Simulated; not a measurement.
# F_i (4-fold void) in BaSnF6 (R-3), charge 0, part 2 of 2

Wanted: the geometry of F_i (4-fold void) at charge 0 in BaSnF6 (R-3), and the states that it brings. We take a cell of 64 host atoms with 1 F put in.

Plane-wave PAW DFT, PBEsol; relaxation and single points of a defect supercell.

So far: The structure; Geometry, PBEsol.

### 3. Levels and charges at this geometry

Level of this step: plane-wave PAW DFT, PBEsol; single point of a neutral defect supercell on the structure relaxed with PBEsol.

Defect states can disperse in a cell of this size, so the energy is taken again at a 2×2×2 shifted mesh, on the relaxed structure. This run also reports how far each state near the gap is spread, and the spin density at the nuclei.

The sampling is now a 2×2×2 shifted mesh.

The input, q0_M1.point/input.yaml:

```yaml
crystal:
  checkpoint: "../q0_M1.relax.run"
  host: checkpoint
basis:
  ecutwfc: 420
  xc_grid: 2
hamiltonian:
  xc: pbesol
kpoints:
  mp_grid: { grid: [2, 2, 2], shift: [0.5, 0.5, 0.5] }
magnetization:
  spin_polarized: true
  initial_magnetization: 1
  spin_locking: { lock_magnetization: hard }
scf:
  occupations: { method: fermi_dirac, width: 0.01 }
  max_iter: 100
output:
  forces: true
  eigenvalues: true
  charged_corrections:
    epsilon: [2.44, 2.44, 2.55]
    static_epsilon: [10.54, 10.54, 10.08]
    defect_position: [0.11578, 0.167432, 0.470505]
  eigenstates: { localisation: true }
  populations: true
  efg: {}
  band_densities: [{ bands: [v1, v1] }, { bands: [c1, c1] }]
  write_density: true
  write_potential: true
  volumetric_format: npy
  elf: true
checkpoint:
  read: "../q0_M1.relax.run"
  write: "../q0_M1.point.run"
  compress: false
  write_wavefunctions: false
  write_every: 100000
```

Command:

```sh
$ dft run input.yaml --threads 4 --pin off --max-ram 7536MiB --backend cpu --events-out ev --progress --plain --runs-dir out
```

Numbers of over 12 decimals in the logs are rounded to 6 here.

The program printed:

```text
[...]
crystal.checkpoint: the structure is that of <dir>, a `relax` run, at its step 14: its result, under pbesol at a charge of 0 e; 65 atoms read, 0 with a starting moment; crystal.structure_sha256 for this input is
Sn, Ba: output.efg is read without spin–orbit coupling, which moves field gradients at and beside such atoms by some per cent and up to a factor of two; PAW files take it under magnetization.noncollinear and magnetization.spin_orbit
[...]
Crystal: 65 atoms, lattice volume = 935.830 Å³
Basis set: ecut = 420 eV, 18341 PW (Γ), exchange–correlation on 144×144×144 points (8 copies of the dense FFT grid, shifted against one another)
Bands: 333, of which v1, the nominal top of the filled ones, is band 268 counted from 1 (267 counted from 0)
Symmetry: 1 space group operations
[...]
k-points: 4 of 8 (time reversal used)
[...]
Stability of the state it starts from, as read at its close in the collinear treatment: not read negative (Ritz values of 1 − χ₀K, real part plus size of imaginary part, from 0.99 to 1.0, by its mixing steps under no symmetry); [...]
Starting moments: Σ|m| = 1 μB on 65 of 65 sites; this step starts from the density that it was given
[...]
iter 1 solved again at ethr=5.59e-8 eV; its pass at ethr=3.10e-3 eV (dr2=2.99e-4 eV) is discarded
[...]
SCF iter   5: F=-133780.332582 eV  HF=-133780.332582 eV  |F-HF|=3.78e-10  |Δ(HF+E_count)|=   1.14e-9  Δρ=4.63e-7 (↑4.57e-7 ↓4.63e-7)  dr2=5.39e-9  dr2_m=2.06e-10  M=1.000 μB ∫|m|=1.106 μB  ethr=1.17e-11  ⟨swp⟩=7.5  Hψ=14685  notcnv=0
SCF 1 converged in 5 iterations: F = -133780.332582 eV  dr2 = 5.39e-9
[...]
SCF converged after 5 iterations
Magnetization: 1.0000 μB (268.0000 up, 267.0000 down)
Absolute magnetization: 1.1075 μB (∫|ρ↑−ρ↓|, with the PAW one-centre terms)
[...]
Per-site moments (μB) at R_I (Å): [(-3.7504016285257016e-5, 1.096723), (-0.00171791, 0.811252), (0.416231, 0.801878), [... 62 left out ...]
Free energy (F): -133780.332582 eV
[...]
Internal energy: -133780.332582 eV  (E = F + TS)
E sigma→0 (E₀):  -133780.332582 eV
Fermi energy:    3.987695 (↑ 6.247868, ↓ 3.986680) eV
[...]
--- Forces (eV/Å), atoms counted from 1 ---
  atom   1  Ba     0.00255046    -0.00591000     0.00101811
  atom   2  Sn     0.00356771    -0.00292259    -0.00131864
  atom   3  F      0.00353749     0.00462301    -0.00413455
  [... 2 atoms left out ...]
  atom   6  F     -0.00021873    -0.00153982    -0.00106779
  [... 2 atoms left out ...]
  atom   9  Ba    -0.00221489     0.00351625    -0.00402518
  atom  10  Sn     0.00153257    -0.00125366     0.00093212
  [... 1 atom left out ...]
  atom  12  F     -0.00008975     0.00115908     0.00101241
  [... 3 atoms left out ...]
  atom  16  F     -0.00080190     0.00185426    -0.00180266
  [... 5 atoms left out ...]
  atom  22  F     -0.00232071    -0.00106596     0.00087145
  [... 14 atoms left out ...]
  atom  37  F      0.00211967    -0.00109895     0.00257496
  [... 27 atoms left out ...]
  atom  65  F     -0.00701846     0.00079030     0.00313069
  max |Σ_I F_I| component: 2.38e-5 eV/Å
--- PAW observables at the nuclei: V_zz in 10²¹ V/m², potentials from the cell's mean, atoms counted from 1 ---
  [... 2 lines on atoms farther from the defect left out ...]
  atom   2  Sn V_zz =    +6.608683   η = 0.7482   by run symmetry: allowed
            electrostatic potential = -8169.193351 V   contact ρ = 1234428.424489 e/Å³   contact ρ_s (e/Å³): all electrons -0.495780, valence -0.486776
  atom   3  F  V_zz =   +18.634017   η = 0.4046   by run symmetry: allowed
[...]
atom   6  F  V_zz =    +9.965088   η = 0.4026   by run symmetry: allowed
[...]
atom   9  Ba V_zz =    +7.150213   η = 0.8068   by run symmetry: allowed
[...]
atom  10  Sn V_zz =    -4.783087   η = 0.5366   by run symmetry: allowed
[...]
atom  12  F  V_zz =   +11.905181   η = 0.2867   by run symmetry: allowed
[...]
atom  16  F  V_zz =   +11.064035   η = 0.2985   by run symmetry: allowed
[...]
atom  22  F  V_zz =   +11.709423   η = 0.3130   by run symmetry: allowed
[...]
atom  37  F  V_zz =   +11.350005   η = 0.3342   by run symmetry: allowed
[...]
atom  65  F  V_zz =   +18.188486   η = 0.7617   by run symmetry: allowed
[...]
--- Band table (eV; the first three rows and the last of 8) ---
[...]
[... further k-points left out ...]
--- Löwdin populations: 65 sites ---
  site symbol       q [e]    m [muB]
     0     Ba      8.1811    -0.0000
     1     Sn     12.0546    -0.0111
     2      F      7.3218     0.4375
  [... 2 atoms left out ...]
     5      F      7.5632     0.0334
  [... 2 atoms left out ...]
     8     Ba      8.1792    -0.0005
     9     Sn     12.0555    -0.0004
  [... 1 atom left out ...]
    11      F      7.5644     0.0010
  [... 3 atoms left out ...]
    15      F      7.5635     0.0083
  [... 5 atoms left out ...]
    21      F      7.5651     0.0002
  [... 14 atoms left out ...]
    36      F      7.5507     0.0172
  [... 27 atoms left out ...]
    64      F      7.3217     0.4345
  spilling = 0.005391 (of n_electrons = 535.000000)
--- Band densities, each state counted as filled ---
  window                                       electrons  max residual (eV)  cut levels
  bands: [v1, v1]                    1.000000 + 1.000000             2.9e-4           0
  bands: [c1, c1]                    1.000000 + 1.000000             2.0e-4           0
```

Wall time 4.3 min (4 threads of Arm Neoverse V1, shared host); peak memory 5.8 GiB.

In the SCF lines HF is the Harris–Foulkes energy and dr2 the Hartree energy of the density residual, in eV; the loop may stop once dr2 is under the threshold and the program's other checks hold. Hψ counts applications of the Hamiltonian.

Under PBEsol at a 2×2×2 shifted mesh the largest force component on this structure is 0.01 eV/Å.

States next to the filling edge at the first k-point, on the run's own zero (eigenstates.tsv). The participation number counts the atoms that a state is spread over, of 65; bands count from 0.

```tsv
spin	band	energy (eV)	occupation	participation	largest share on	share
down	261	3.262	1.00	23.3	F20	0.10
down	262	3.303	1.00	25.5	F21	0.10
down	263	3.328	1.00	18.5	F12	0.16
down	264	3.418	1.00	17.9	F6	0.15
down	265	3.463	1.00	18.5	F4	0.14
down	266	3.488	1.00	11.5	F4	0.22
down	267	4.484	0.00	2.9	F3	0.42
down	268	9.168	0.00	48.6	Sn2	0.05
down	269	9.528	0.00	18.7	Sn2	0.15
down	270	9.590	0.00	27.9	Sn42	0.10
down	271	9.607	0.00	21.5	Sn26	0.14
up	262	3.257	1.00	30.5	F15	0.06
up	263	3.302	1.00	23.8	F12	0.11
up	264	3.335	1.00	23.7	F28	0.09
up	265	3.370	1.00	20.4	F37	0.12
up	266	3.415	1.00	25.4	F4	0.09
up	267	3.476	1.00	10.0	F4	0.19
up	268	9.158	0.00	47.5	Sn2	0.06
up	269	9.502	0.00	16.6	Sn2	0.18
up	270	9.587	0.00	27.1	Sn42	0.11
up	271	9.604	0.00	22.0	Sn26	0.13
up	272	9.681	0.00	22.2	Sn58	0.15
```

Under PBEsol at the first k-point of a 2×2×2 shifted mesh, the highest filled state is spin down, spread over 11 of 65 atoms, and the lowest empty one, 1.00 eV above it, is spin down, spread over 3 of 65 atoms.

Valence electrons by atom (Löwdin), nearest atoms first, with the excess over far atoms of the same element, which can also hold differences between inequivalent host sites (the log counts sites from 0):

```tsv
atom	distance from the centre (Å)	electrons	excess
F65	1.02	7.322	-0.244
F16	1.89	7.563	-0.002
F12	2.11	7.564	-0.002
Ba9	2.12	8.179	0.000
F37	2.34	7.551	-0.015
F6	2.52	7.563	-0.003
F3	2.84	7.322	-0.244
Sn2	2.88	12.055	-0.003
```

The largest moments in the atoms' spheres: F3 0.42, F65 0.41, F4 0.05, F6 0.03, F23 0.02, F37 0.02 μB.

Isotropic hyperfine couplings from the contact spin densities (Fermi contact term with core polarisation, no dipolar part), the largest:

```tsv
atom	isotope	distance from the centre (Å)	contact spin density (e/Å³)	A (MHz)
F3	19F	2.84	0.261	163.0
F65	19F	1.02	0.242	150.9
Sn2	119Sn	2.88	-0.496	123.1
F37	19F	2.34	0.0312	19.5
Sn18	119Sn	4.81	-0.0396	9.8
F23	19F	4.62	0.0136	8.5
F8	19F	3.61	-0.0126	-7.9
Sn34	119Sn	4.23	-0.0276	6.9
F6	19F	2.52	0.0103	6.4
F5	19F	3.20	-0.00925	-5.8
```

Spin density in the bc plane at fractional x = 0.116, through the centre, with atoms of F within 0.45 Å of it.

Ten even steps from '0' (-0.04 × 1e-1 e/Å³) to '9' (9.04 × 1e-1 e/Å³), each cell a mean:
```
0000000000000000000000000000
0000000000000000000000000000
0000000000000000000000000000
0000000000000000000000000000
0000000000000000000000000000
0000000000000000000000000000
0000000000000000000000000000
0000000000000000000000000000
0000000000000000000000000000
0000000000000000000000000000
0000000000000000000000000000
0000000000000000000000000000
0000000000000000000000000000
0000121000000000000000000000
0002891000000000000000000000
0019910000000000000000000000
0001100000000000000000000000
0000000000000000000000000000
0100000000000000000000000000
0000000000000000000000000000
0000000000000000000000000000
0000000000000000000000000000
0000000000000000000000000000
0000000000000000000000000000
```
Columns run along b (9.9 Å), rows up along c (9.9 Å). Atoms in or near the plane, at fractional coordinates: F at (0.27, 0.13), F at (0.09, 0.79), F at (0.28, 0.63), F at (0.59, 0.28), F at (0.77, 0.12), F at (0.59, 0.79), F at (0.79, 0.64), F at (0.15, 0.37).

Valence density in the bc plane at fractional x = 0.116, through the centre, with atoms of F within 0.45 Å of it. It is the smooth field of the valence electrons, not physical close to the nuclei.

Values in units of 1e0 e/Å³, 13 rows by 16 columns, each cell a mean:
```
0.2 0.1 0.0 0.0 0.0 0.1 0.2 0.2 0.2 0.1 0.0 0.0 0.0 0.1 0.2 0.2
0.2 0.8 0.4 0.1 0.1 0.2 0.2 0.1 0.2 0.9 0.4 0.1 0.1 0.2 0.2 0.1
1.7 8.0 2.3 0.2 0.1 0.1 0.0 0.1 1.8 8.2 2.2 0.2 0.1 0.1 0.0 0.1
0.7 2.2 0.6 0.2 0.7 0.5 0.1 0.1 0.7 2.1 0.6 0.3 0.8 0.6 0.1 0.1
0.1 0.1 0.1 0.8 5.3 2.9 0.2 0.1 0.1 0.1 0.1 0.7 4.6 2.8 0.2 0.1
0.3 0.1 0.1 0.4 1.6 0.7 0.1 0.2 0.3 0.2 0.1 0.2 0.9 0.5 0.1 0.2
0.2 0.1 0.1 0.1 0.1 0.1 0.1 0.3 0.4 0.2 0.0 0.0 0.0 0.1 0.1 0.2
0.1 0.8 4.4 1.6 0.1 0.1 0.1 0.1 0.1 0.1 0.1 0.0 0.1 0.3 0.2 0.1
0.1 1.4 6.6 2.0 0.1 0.1 0.1 0.1 0.8 3.8 1.2 0.1 0.1 0.2 0.1 0.0
0.8 0.5 0.4 0.2 0.2 0.1 0.0 0.1 1.8 7.4 1.8 0.2 0.2 0.1 0.0 0.2
1.5 0.5 0.1 0.7 2.9 1.1 0.1 0.0 0.2 0.4 0.2 0.5 2.0 0.9 0.1 0.4
0.2 0.1 0.1 1.1 4.3 1.3 0.1 0.1 0.2 0.1 0.1 1.0 4.1 1.4 0.1 0.1
0.3 0.1 0.1 0.1 0.2 0.1 0.1 0.3 0.4 0.2 0.1 0.1 0.3 0.1 0.1 0.2
```
Columns run along b (9.9 Å), rows up along c (9.9 Å). Atoms in or near the plane, at fractional coordinates: F at (0.27, 0.13), F at (0.09, 0.79), F at (0.28, 0.63), F at (0.59, 0.28), F at (0.77, 0.12), F at (0.59, 0.79), F at (0.79, 0.64), F at (0.15, 0.37).

Electrostatic potential energy in the bc plane at fractional x = 0.116, through the centre, with atoms of F within 0.45 Å of it. With pseudopotentials it is smooth inside the atoms' cores, unlike the true potential.

Ten even steps from '_' (-33 eV) to '@' (12 eV), each cell a mean:
```
####%%@@@@@@@@@@@@@@@@@@%%######%%@@@@@@@@@@@@@@@@@@%%%%
%%%%@@@@@@@@@@@@@@@@@@@@@@%%%%%%@@@@@@@@@@@@@@@@@@@@@@%%
@@@@@@@@@@@@@@@@@@@@@@@@@@@@@@@@@@@@@@@@@@@@@@@@@@@@@@@@
@@##==++%%@@@@@@@@@@@@@@@@@@@@##====%%@@@@@@@@@@@@@@@@@@
%%::____++@@@@@@@@@@@@@@@@@@%%..____++@@%%%%@@@@@@@@@@@@
%%::__..**%%%%%%%%@@@@@@@@@@%%::__..##%%%%%%%%@@@@@@@@@@
@@##**##%%%%%%%%%%@@@@@@@@@@@@##**##%%%%%%%%##%%@@@@@@@@
@@@@@@@@@@%%%%==::==@@@@@@@@@@@@@@@@@@%%%%--..--%%@@@@@@
%%%%%%@@@@@@**____::%%@@@@@@%%%%%%@@@@@@##..__::%%@@@@@@
%%%%%%%%@@@@##--::**@@@@%%%%####%%%%@@@@%%++==##@@@@%%%%
####%%%%@@@@@@@@@@@@@@@@%%##****##%%@@@@@@@@@@@@@@@@%%##
####%%@@@@@@@@@@@@@@@@%%%%**++**##%%@@@@@@@@@@@@@@@@%%##
%%%%%%@@@@@@@@@@@@@@@@@@%%######%%%%@@@@@@@@@@@@@@@@%%%%
@@@@@@##==++%%@@@@@@@@@@@@%%%%%%@@@@@@@@@@@@@@@@@@@@@@@@
@@@@##..____**@@@@@@@@@@@@@@@@@@@@@@@@@@@@@@@@@@@@@@@@@@
@@@@##____..##@@@@@@@@@@@@@@@@##++++%%@@@@@@@@@@@@@@@@@@
@@@@%%**==##%%@@@@@@@@@@@@@@%%::____++@@%%%%@@@@@@@@@@@@
%%%%@@@@@@%%%%%%@@@@@@@@@@@@%%..__..**%%%%%%%%@@@@@@@@@@
====%%@@@@%%%%%%%%@@@@@@@@@@@@**++**%%%%%%%%%%@@@@@@@@%%
****%%@@@@%%##::::**@@@@@@@@@@@@@@@@@@%%##==--##@@@@@@@@
%%%%@@@@@@@@==____==@@@@@@@@%%%%@@@@@@@@++____==@@@@@@@@
%%%%%%@@@@@@**::--%%@@@@%%%%%%%%%%%%@@@@**::::##@@@@@@%%
####%%%%@@@@@@@@@@@@@@@@%%##****##%%@@@@@@%%@@@@@@@@%%%%
####%%%%@@@@@@@@@@@@@@%%%%##****##%%@@@@@@@@@@@@@@@@%%##
```
Columns run along b (9.9 Å; values clipped at the 3rd and 97th percentile), rows up along c (9.9 Å). Atoms in or near the plane, at fractional coordinates: F at (0.27, 0.13), F at (0.09, 0.79), F at (0.28, 0.63), F at (0.59, 0.28), F at (0.77, 0.12), F at (0.59, 0.79), F at (0.79, 0.64), F at (0.15, 0.37).

From the caveats of place-levels on the PBEsol run of this state at a 2×2×2 shifted mesh, each cut to its opening words:

- charge 0 (1 μB): its displacements don't fall off away from the defect: farther atoms stand 0.051 Å off the host's places
- charge 0 (1 μB): flagged: stability check not made

### 4. Summary of results

| Property | Result |
| --- | --- |
| charge | 0 |
| total moment | 1.00 μB, locked in the input |
| energy gained in the first finished relaxation of this state as set up | 3.49 eV, from the start as set up |
| largest displacement from the places given at the start | 1.02 Å |
| neighbours of F65 | F 1.94, Sn 2.11, F 2.40, F 2.42, Ba 2.61, F 2.70, F 2.74 Å |
| highest filled state at the first k-point | spin down, spread over 11 of 65 atoms |
| lowest empty state at the first k-point | 1.00 eV above it, spin down, spread over 3 of 65 atoms |
| largest moment in an atom's sphere | 0.42 μB on F3; 1 other comes within a tenth of that |
| largest contact hyperfine coupling | 163 MHz (19F, F3) |

**Reading.** At charge 0 the cell relaxes by 3.49 eV from its start (a figure that depends in part on that start) in its first finished relaxation; after the last one (PBEsol) atoms stand up to 1.02 Å from the places given at the start; at the first k-point the highest filled state is spread over 11 of 65 atoms and the lowest empty one lies 1.00 eV above it. place-levels (PBEsol) holds charge 0 at 1 μB, and puts (+1/0) at 0.04 eV and (0/−1) at 1.21 eV above the valence top, with a gap of 5.25 eV. The energy fell by 3.488 eV from the randomly displaced start; against the sites as typed, F65 ends farthest off, by 1.02 Å. F65 ends 1.02 Å from where it was put, so the defect's name tells the start alone. What this leaves open: PBEsol makes the gap too small and tends to spread out bound carriers; spin–orbit coupling, which can matter with heavy atoms, is left out.

[Logs are printed without paths, hosts, clocks, repeated set-up lines and the standing remarks that a program may print on its own settings, such as how far it seeks lower states.]

[Hosts, paths, dates, database ids (printed as entryN), source tags and the programs' standing remarks are cut or masked in the printed files.]

[A defect's name tells the site on which it was built; relaxed atoms can leave that site.]

[For some hosts the program warned that the k-mesh of the response run may be too coarse for force constants and the static dielectric constant; such warnings are not shown here.]
